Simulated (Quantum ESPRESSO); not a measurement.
# LiBr (Fm-3m): phonons by level of theory, part 3 of 4

How much do the vibrations of LiBr (Fm-3m) move from one level of theory to another?

Quantum ESPRESSO 7.5; DFT LDA, scalar-relativistic, plane waves, PseudoDojo norm-conserving pseudopotentials.

So far, mean static dielectric tensor (ions relaxed, fixed cell): step 6 (modes with the sum rule) 11.7.

## Step 10: Linear response at Γ, PBE, PseudoDojo NC

Level of this step: DFT PBE, scalar-relativistic, plane waves, PseudoDojo norm-conserving pseudopotentials (Quantum ESPRESSO).

It starts from a fresh copy of the ground state of step 9.

The input, ph.in:

```
phonons
&INPUTPH
  prefix = 'x'
  outdir = './tmp'
  fildyn = 'g.dyn'
  tr2_ph = 1.0d-18
  epsil  = .true.
/
0.000000000000 0.000000000000 0.000000000000
```

Run with:

```
OMP_NUM_THREADS=1 mpirun -n 4 ph.x -nk 4 -in ph.in > ph.out
```

The log of the run:

```text
[banners, grids, parts of the stress and lines that vanish by symmetry left out]
[banner, memory and clock lines left out]
Program PHONON v.7.5

[...]
Exchange-correlation= PBE
                           (   1   4   3   4   0   0   0)
[...]
kinetic-energy cut-off    =      74.0000  Ry
     charge density cut-off    =     296.0000  Ry
     convergence threshold     =      1.0E-18
[...]
Exchange-correlation= PBE
                           (   1   4   3   4   0   0   0)
[...]
q = (   0.0000000   0.0000000   0.0000000 )
     49 Sym.Ops. (with q -> -q+G )
     G cutoff =  406.5377  (  24309 G-vectors)     FFT grid: ( 45, 45, 45)
     number of k points=    16
[...]
Mode symmetry, O_h (m-3m)  point group:
[...]
Dielectric constant
[...]
End of electric fields calculation
          Dielectric constant in cartesian axis
          (       3.438448493      -0.000000000       0.000000000 )
[...]
Ey  (        0.00000        1.24227       -0.00000 )
      Ez  (       -0.00000        0.00000        1.24227 )
           atom    2  Br    Mean Z*:       -1.25146
      Ex  (       -1.25146        0.00000        0.00000 )
      Ey  (        0.00000       -1.25146        0.00000 )
      Ez  (        0.00000        0.00000       -1.25146 )
          Effective charges Sum: Mean:       -0.00919
[...]
Effective charges (d Force / dE) in cartesian axis with asr applied:
           atom    1  Li    Mean Z*:        1.24687
[...]
atom    2  Br    Mean Z*:       -1.24687
[...]
q = (    0.000000000   0.000000000   0.000000000 )
[...]
freq (    1) =       0.042521 [THz] =       1.418343 [cm-1]
     freq (    2) =       0.042521 [THz] =       1.418343 [cm-1]
     freq (    3) =       0.042521 [THz] =       1.418343 [cm-1]
     freq (    4) =       4.235094 [THz] =     141.267526 [cm-1]
     freq (    5) =       4.235094 [THz] =     141.267526 [cm-1]
     freq (    6) =       4.235094 [THz] =     141.267526 [cm-1]
[...]
Mode symmetry, O_h (m-3m)  point group:
     freq (   1-   3) =          1.4  [cm-1]   --> T_1u G_15  G_4- I
     freq (   4-   6) =        141.3  [cm-1]   --> T_1u G_15  G_4- I
```

The job ended after 2.2 min (4 MPI ranks of Intel Xeon at 2.50GHz (Skylake/Cascade Lake), shared host; 8.6 min of CPU time).

Numbers from this step:

- miss of the charge sum rule: 0.009190 e
- largest acoustic frequency at the zone centre before the sum rule: 1.42 cm⁻¹
- highest optical zone-centre mode (no LO-TO term): 141.3 cm⁻¹
- lowest optical zone-centre mode: 141.3 cm⁻¹
- mean high-frequency dielectric constant: 3.438
- largest Born charge in size (third of the trace): 1.252 e

Born charge (rows field, columns displacement), before the sum rule (e), principal values of the symmetric part by kind of site:

```csv
atom,atoms with these values,low,middle,high,mean
Li1,1,1.24,1.24,1.24,1.24
Br2,1,-1.25,-1.25,-1.25,-1.25
```

In full for Br2:

```
-1.25  0.00  0.00
 0.00 -1.25  0.00
 0.00  0.00 -1.25
```

The acoustic modes at Γ come out as far as 1.4 cm⁻¹ from zero, where they should vanish, a small numerical error; the Born charges miss their sum rule by 0.0092 e, which is good.

## Step 11: Modes with the sum rule, PBE, PseudoDojo NC

The input, dynmat.in:

```
&INPUT
  fildyn = 'g.dyn'
  asr    = 'simple'
  fileig = 'dynmat.eig'
  lperm  = .true.
/
```

Run with:

```
dynmat.x -in dynmat.in > dynmat.out
```

The log of the run:

```text
[banners, grids, parts of the stress and lines that vanish by symmetry left out]
[banner, memory and clock lines left out]
Program DYNMAT v.7.5

     Reading Dynamical Matrix from file g.dyn
     ...Force constants read
     ...epsilon and Z* read
     A direction for q was not specified:TO-LO splitting will be absent

     Polarizability (A^3 units)
     multiply by 0.551628 for Clausius-Mossotti correction
         8.117931   -0.000000    0.000000
        -0.000000    8.117931    0.000000
[...]
IR activities are in (D/A)^2/amu units

# mode   [cm-1]    [THz]      IR
    1     -0.00   -0.0000    0.0000
    2      0.00    0.0000    0.0000
    3      0.00    0.0000    0.0000
    4    141.16    4.2319    5.6172
    5    141.16    4.2319    5.6172
    6    141.16    4.2319    5.6172

Electronic dielectric permittivity tensor (relative, adimensional)
[...]
... with zone-center polar mode contributions
[...]
0.000000   17.809979    0.000000
        -0.000000    0.000000   17.809979
```

The job ended after 0.71 s (1 thread).

Read from the output:

* highest optical zone-centre mode (no LO-TO term): 141.2 cm⁻¹
* lowest optical zone-centre mode: 141.2 cm⁻¹
* mean static dielectric constant: 17.81

Unit eigenvectors of the mass-weighted matrix after the sum rule; no LO-TO term. Modes at Γ, with each element's share of the kinetic energy:

```csv
mode,frequency (cm⁻¹),symmetry,Li %,Br %
1,0.0,acoustic,8,92
2,0.0,acoustic,8,92
3,0.0,acoustic,8,92
4,141.2,T1u,92,8
5,141.2,T1u,92,8
6,141.2,T1u,92,8
```

With PBE and PseudoDojo NC the highest optical mode lies at 141 cm⁻¹, -28.0 % from the first level, in a cell 11.8 % larger.

## Step 12: A frozen mode, PBE, PseudoDojo NC

The atoms are moved along one mode, by 0.015 Å at most in any Cartesian component, and the restoring forces give its frequency without the response code: a check of the response kernel of this functional.

The input, frozen.in:

```
&CONTROL
  calculation = 'scf'
  prefix      = 'x'
  outdir      = './tmp'
  pseudo_dir  = './pseudo'
  tprnfor     = .true.
/
&SYSTEM
  ibrav       = 0
  nat         = 2
  ntyp        = 2
  ecutwfc     = 74.0
  occupations = 'fixed'
  nbnd        = 7
/
&ELECTRONS
  conv_thr         = 1.0d-11
  mixing_beta      = 0.7
  electron_maxstep = 100
/
ATOMIC_SPECIES
 Li      6.9400  Li.upf
 Br     79.9040  Br.upf
CELL_PARAMETERS angstrom
     0.000000000    2.755310504    2.755310504
     2.755310504    0.000000000    2.755310504
     2.755310504    2.755310504    0.000000000
ATOMIC_POSITIONS crystal
 Li    -0.002722016   0.002722016   0.002722016
 Br     0.500236430   0.499763570   0.499763570
K_POINTS automatic
 6 6 6 0 0 0
```

Run with:

```
OMP_NUM_THREADS=1 mpirun -n 4 pw.x -nk 4 -in frozen.in > frozen.out
```

The log of the run:

```text
[banners, grids, parts of the stress and lines that vanish by symmetry left out]
[banner, memory and clock lines left out]
Program PWSCF v.7.5

     Message from routine setup:
     using ibrav=0 with symmetry is DISCOURAGED, use correct ibrav instead

     G-vector sticks info

     bravais-lattice index     =            0
     lattice parameter (alat)  =       7.3635  a.u.
     unit-cell volume          =     282.3178 (a.u.)^3
     number of atoms/cell      =            2
     number of atomic types    =            2
     number of electrons       =        10.00
     number of Kohn-Sham states=            7
     kinetic-energy cutoff     =      74.0000  Ry
     charge density cutoff     =     296.0000  Ry
     scf convergence threshold =      1.0E-11
     mixing beta               =       0.7000
     number of iterations used =            8  plain     mixing
     Exchange-correlation= PBE
                           (   1   4   3   4   0   0   0)

     celldm(1)=   7.363502  celldm(2)=   0.000000  celldm(3)=   0.000000
     celldm(4)=   0.000000  celldm(5)=   0.000000  celldm(6)=   0.000000

     crystal axes: (cart. coord. in units of alat)
               a(1) = (   0.000000   0.707107   0.707107 )
               a(2) = (   0.707107   0.000000   0.707107 )
               a(3) = (   0.707107   0.707107   0.000000 )

     reciprocal axes: (cart. coord. in units 2 pi/alat)
               b(1) = ( -0.707107  0.707107  0.707107 )
               b(2) = (  0.707107 -0.707107  0.707107 )
               b(3) = (  0.707107  0.707107 -0.707107 )

     PseudoPot. # 1 for Li read from file:
     ./pseudo/Li.upf
     Pseudo is Norm-conserving, Zval =  3.0
     Using radial grid of 1944 points,  4 beta functions with:
                l(1) =   0
                l(2) =   0
                l(3) =   1
                l(4) =   1

     PseudoPot. # 2 for Br read from file:
     ./pseudo/Br.upf
     Pseudo is Norm-conserving + core correction, Zval =  7.0
     Using radial grid of 1098 points,  6 beta functions with:
                l(1) =   0
                l(2) =   0
                l(3) =   1
                l(4) =   1
                l(5) =   2
                l(6) =   2

     atomic species   valence    mass     pseudopotential
     Li                3.00     6.94000     Li( 1.00)
     Br                7.00    79.90400     Br( 1.00)

      8 Sym. Ops. (no inversion) found

   Cartesian axes

     site n.     atom                  positions (alat units)
         1        Li     tau(   1) = (   0.0038495  -0.0000000   0.0000000  )
         2        Br     tau(   2) = (   0.7067724   0.7071068   0.7071068  )

     number of k points=    30
                       cart. coord. in units 2pi/alat
        k(    1) = (   0.0000000   0.0000000   0.0000000), wk =   0.0092593
        k(    2) = (   0.1178511   0.1178511  -0.1178511), wk =   0.0740741
        k(    3) = (   0.2357023   0.2357023  -0.2357023), wk =   0.0740741
        [... further k-points left out ...]

     Dense  grid:    24309 G-vectors     FFT dimensions: (  45,  45,  45)

     Initial potential from superposition of free atoms

     starting charge       9.9954, renormalised to      10.0000
     Starting wfcs are    6 randomized atomic wfcs +    1 random wfcs

     per-process dynamical memory:    22.8 Mb

     Self-consistent Calculation

     iteration #  1     ecut=    74.00 Ry     beta= 0.70
     Davidson diagonalization with overlap
     ethr =  1.00E-02,  avg # of iterations =  4.7

     Threshold (ethr) on eigenvalues was too large:
     Diagonalizing with lowered threshold

     Davidson diagonalization with overlap
     ethr =  1.30E-04,  avg # of iterations =  3.3

     total energy              =     -46.09948892 Ry
     estimated scf accuracy    <       0.01245332 Ry

     iteration #  2     ecut=    74.00 Ry     beta= 0.70
     Davidson diagonalization with overlap
     ethr =  1.25E-04,  avg # of iterations =  2.1

     total energy              =     -46.10210966 Ry
     estimated scf accuracy    <       0.00107100 Ry

     iteration #  3     ecut=    74.00 Ry     beta= 0.70
     Davidson diagonalization with overlap
     ethr =  1.07E-05,  avg # of iterations =  4.0

     total energy              =     -46.10236111 Ry
     estimated scf accuracy    <       0.00006578 Ry

     iteration #  4     ecut=    74.00 Ry     beta= 0.70
     Davidson diagonalization with overlap
     ethr =  6.58E-07,  avg # of iterations =  3.0

     total energy              =     -46.10237108 Ry
     estimated scf accuracy    <       0.00000372 Ry

     iteration #  5     ecut=    74.00 Ry     beta= 0.70
     Davidson diagonalization with overlap
     ethr =  3.72E-08,  avg # of iterations =  2.0

     total energy              =     -46.10237211 Ry
     estimated scf accuracy    <       0.00000020 Ry

     iteration #  6     ecut=    74.00 Ry     beta= 0.70
     Davidson diagonalization with overlap
     ethr =  1.98E-09,  avg # of iterations =  2.0

     total energy              =     -46.10237216 Ry
     estimated scf accuracy    <          1.5E-10 Ry

     iteration #  7     ecut=    74.00 Ry     beta= 0.70
     Davidson diagonalization with overlap
     ethr =  1.51E-12,  avg # of iterations =  4.5

     total energy              =     -46.10237216 Ry
     estimated scf accuracy    <          1.0E-09 Ry

     iteration #  8     ecut=    74.00 Ry     beta= 0.70
     Davidson diagonalization with overlap
     ethr =  1.51E-12,  avg # of iterations =  2.5

     End of self-consistent calculation

          k = 0.0000 0.0000 0.0000 (  3071 PWs)   bands (ev):

   -42.3896 -11.4448   1.9710   1.9713   1.9713   6.8872  12.4846

          k = 0.1179 0.1179-0.1179 (  3017 PWs)   bands (ev):

   -42.3893 -11.3373   1.0412   1.9007   1.9009   7.6676  11.5430

     [... levels at further k-points left out ...]

     highest occupied, lowest unoccupied level (ev):     1.9713    6.8872

!    total energy              =     -46.10237216 Ry
     estimated scf accuracy    <          1.1E-12 Ry

     The total energy is the sum of the following terms:
     one-electron contribution =      -8.93231843 Ry
     hartree contribution      =       6.55862988 Ry
     xc contribution           =     -13.79775053 Ry
     ewald contribution        =     -29.93093307 Ry

     convergence has been achieved in   8 iterations

     Forces acting on atoms (cartesian axes, Ry/au):

     atom    1 type  1   force =    -0.00029769    0.00000000   -0.00000000
     atom    2 type  2   force =     0.00029769   -0.00000000    0.00000000

     Total force =     0.000421     Total SCF correction =     0.000000

     XML data file, charge density, pseudopotentials, collected wavefunctions
```

Elapsed: 13 s, on 4 MPI ranks.

This step gave:

| Item | Value |
| --- | --- |
| frequency from the forces | 141.4 cm⁻¹ |
| frequency from linear response | 141.2 cm⁻¹ |

The forces give 141.4 cm⁻¹ against 141.2 cm⁻¹ from linear response after the sum rule.

## Step 13: Modes along a direction of q (0 0 1)

The input, dynmat.in:

```
&INPUT
  fildyn = 'g.dyn'
  asr    = 'simple'
  fileig = 'dynmat.eig'
  q(1)   = 0.0
  q(2)   = 0.0
  q(3)   = 1.0
/
```

Run with:

```
dynmat.x -in dynmat.in > dynmat.out
```

The log of the run:

```text
[banner, memory and clock lines left out]
Program DYNMAT v.7.5

     Reading Dynamical Matrix from file g.dyn
     ...Force constants read
     ...epsilon and Z* read

     Polarizability (A^3 units)
     multiply by 0.551628 for Clausius-Mossotti correction
         8.117931   -0.000000    0.000000
        -0.000000    8.117931    0.000000
         0.000000    0.000000    8.117931

     IR activities are in (D/A)^2/amu units

# mode   [cm-1]    [THz]      IR
    1     -0.00   -0.0000    0.0000
    2     -0.00   -0.0000    0.0000
    3      0.00    0.0000    0.0000
    4    141.16    4.2319    5.6172
    5    141.16    4.2319    5.6172
    6    321.27    9.6313    5.6172
```

It took 0.74 s on 1 thread.

Read from the output:

```
highest mode moved by the LO-TO term : 321.3 cm⁻¹
```

Zone-centre frequencies as printed; negative means imaginary. Modes:

```csv
mode,frequency (cm⁻¹)
1,0
2,0
3,0
4,141.2
5,141.2
6,321.3
```

The field moves one mode, from 141 to 321 cm⁻¹; the others stay.

## Step 14: Relaxation, PBEsol, PseudoDojo NC

The potential files change with the level, under the same file names as before.

This step: DFT PBEsol, scalar-relativistic, plane waves, PseudoDojo norm-conserving pseudopotentials (Quantum ESPRESSO 7.5).

The input, relax.in:

```
&CONTROL
  calculation   = 'vc-relax'
  prefix        = 'x'
  outdir        = './tmp'
  pseudo_dir    = './pseudo'
  tprnfor       = .true.
  tstress       = .true.
  forc_conv_thr = 2.0d-05
  etot_conv_thr = 1.0d-07
  nstep         = 40
/
&SYSTEM
  ibrav       = 0
  nat         = 2
  ntyp        = 2
  ecutwfc     = 89
  occupations = 'fixed'
  nbnd        = 7
/
&ELECTRONS
  conv_thr         = 1.0d-11
  mixing_beta      = 0.7
  electron_maxstep = 100
/
&IONS
/
&CELL
  press_conv_thr = 0.2
/
ATOMIC_SPECIES
 Li      6.9400  Li.upf
 Br     79.9040  Br.upf
CELL_PARAMETERS angstrom
     0.000000000    2.655045218    2.655045218
     2.655045218    0.000000000    2.655045218
     2.655045218    2.655045218    0.000000000
ATOMIC_POSITIONS crystal
 Li     0.000000000   0.000000000   0.000000000
 Br     0.500000000   0.500000000   0.500000000
K_POINTS automatic
 6 6 6 0 0 0
```

Run with:

```
OMP_NUM_THREADS=1 mpirun -n 4 pw.x -nk 4 -in relax.in > relax.out
```

The log of the run:

```text
[banners, grids, parts of the stress and lines that vanish by symmetry left out]
[banner, memory and clock lines left out]
Program PWSCF v.7.5

[...]
kinetic-energy cutoff     =      89.0000  Ry
     charge density cutoff     =     356.0000  Ry
     scf convergence threshold =      1.0E-11
[...]
energy convergence thresh.=      1.0E-07
     force convergence thresh. =      2.0E-05
     press convergence thresh. =      2.0E-01
     Exchange-correlation= PBESOL
                           (   1   4  10   8   0   0   0)
[...]
48 Sym. Ops., with inversion, found
[...]
number of k points=    16
[...]
End of self-consistent calculation
[...]
highest occupied, lowest unoccupied level (ev):     2.9146    8.1753
!    total energy              =     -45.96874460 Ry
[...]
convergence has been achieved in   8 iterations
[...]
kinetic-energy cutoff     =      89.0000  Ry
     charge density cutoff     =     356.0000  Ry
     scf convergence threshold =      1.0E-13
[...]
press convergence thresh. =      2.0E-01
     Exchange-correlation= PBESOL
                           (   1   4  10   8   0   0   0)
[...]
48 Sym. Ops., with inversion, found
[...]
number of k points=    16
[...]
End of self-consistent calculation
[...]
highest occupied, lowest unoccupied level (ev):     2.3817    7.3692
!    total energy              =     -45.96960661 Ry
[...]
convergence has been achieved in  10 iterations
[...]
atom    1 type  1   force =     0.00000000    0.00000000   -0.00000000
     atom    2 type  2   force =    -0.00000000   -0.00000000    0.00000000
     Total force =     0.000000     Total SCF correction =     0.000000
[...]
total   stress  (Ry/bohr**3)                   (kbar)     P=        0.01
[...]
XML data file, charge density, pseudopotentials, collected wavefunctions
```

Elapsed: 46 s, on 4 MPI ranks.

The steps of the relaxation:

```csv
step,energy less that of the first step (eV),largest force (eV/Å),pressure (GPa),volume (Å³)
1,0.0000,0.0000,1.83,37.43
2,-0.0036,0.0000,1.49,37.78
3,-0.0068,0.0000,1.14,38.17
4,-0.0101,0.0000,0.64,38.76
5,-0.0117,0.0000,0.04,39.54
6,-0.0117,0.0000,0.00,39.59
7,-0.0117,0.0000,0.00,39.59
8,-0.0117,0.0000,0.00,39.59
```

```csv
"conventional cell, symmetrised",before,after,change
a (Å),5.310,5.410,+1.9 %
b (Å),5.310,5.410,+1.9 %
c (Å),5.310,5.410,+1.9 %
volume (Å³/atom),18.72,19.79,+5.8 %
```

The relaxed structure:

```
CELL_PARAMETERS angstrom
0.00000 2.70500 2.70500
2.70500 0.00000 2.70500
2.70500 2.70500 0.00000
ATOMIC_POSITIONS crystal
Li 0.00000 0.00000 0.00000
Br 0.50000 0.50000 0.50000
```

Numbers from this step:

- volume per atom: 19.79 Å³
- pressure: 0.001 GPa
- gap on the k-mesh: 4.988 eV

The volume changes by +5.8 % from the cell with which this run began.

## Step 15: Ground state, PBEsol, PseudoDojo NC

The input, scf.in:

```
&CONTROL
  calculation = 'scf'
  prefix      = 'x'
  outdir      = './tmp'
  pseudo_dir  = './pseudo'
  tprnfor     = .true.
  tstress     = .true.
/
&SYSTEM
  ibrav       = 0
  nat         = 2
  ntyp        = 2
  ecutwfc     = 74.0
  occupations = 'fixed'
  nbnd        = 7
/
&ELECTRONS
  conv_thr         = 1.0d-12
  mixing_beta      = 0.7
  electron_maxstep = 100
/
ATOMIC_SPECIES
 Li      6.9400  Li.upf
 Br     79.9040  Br.upf
CELL_PARAMETERS angstrom
     0.000000000    2.705004591    2.705004591
     2.705004591    0.000000000    2.705004591
     2.705004591    2.705004591    0.000000000
ATOMIC_POSITIONS crystal
 Li     0.000000000   0.000000000   0.000000000
 Br     0.500000000   0.500000000   0.500000000
K_POINTS automatic
 6 6 6 0 0 0
```

Run with:

```
OMP_NUM_THREADS=1 mpirun -n 4 pw.x -nk 4 -in scf.in > scf.out
```

The log of the run:

```text
[banners, grids, parts of the stress and lines that vanish by symmetry left out]
[banner, memory and clock lines left out]
Program PWSCF v.7.5

[...]
kinetic-energy cutoff     =      74.0000  Ry
     charge density cutoff     =     296.0000  Ry
     scf convergence threshold =      1.0E-12
[...]
Exchange-correlation= PBESOL
                           (   1   4  10   8   0   0   0)
[...]
48 Sym. Ops., with inversion, found
[...]
number of k points=    16
[...]
End of self-consistent calculation
[...]
highest occupied, lowest unoccupied level (ev):     2.3818    7.3694
!    total energy              =     -45.96959026 Ry
[...]
convergence has been achieved in   9 iterations
[...]
atom    1 type  1   force =     0.00000000   -0.00000000   -0.00000000
     atom    2 type  2   force =     0.00000000    0.00000000    0.00000000
     Total force =     0.000000     Total SCF correction =     0.000000
[...]
total   stress  (Ry/bohr**3)                   (kbar)     P=       -0.07
[...]
XML data file, charge density, pseudopotentials, collected wavefunctions
```

It took 6.5 s on 4 MPI ranks.

This step gave:

```
pressure : -0.007000 GPa
```

(Continued in part 4 of 4.)

[Host names and launcher messages were left out of these logs when they were recorded.]

[Logs are printed without paths, hosts, clocks, repeated set-up lines and the standing remarks that a program may print on its own settings, such as how far it seeks lower states.]

[Hosts, paths, dates, database ids (printed as entryN), source tags and the programs' standing remarks are cut or masked in the printed files.]
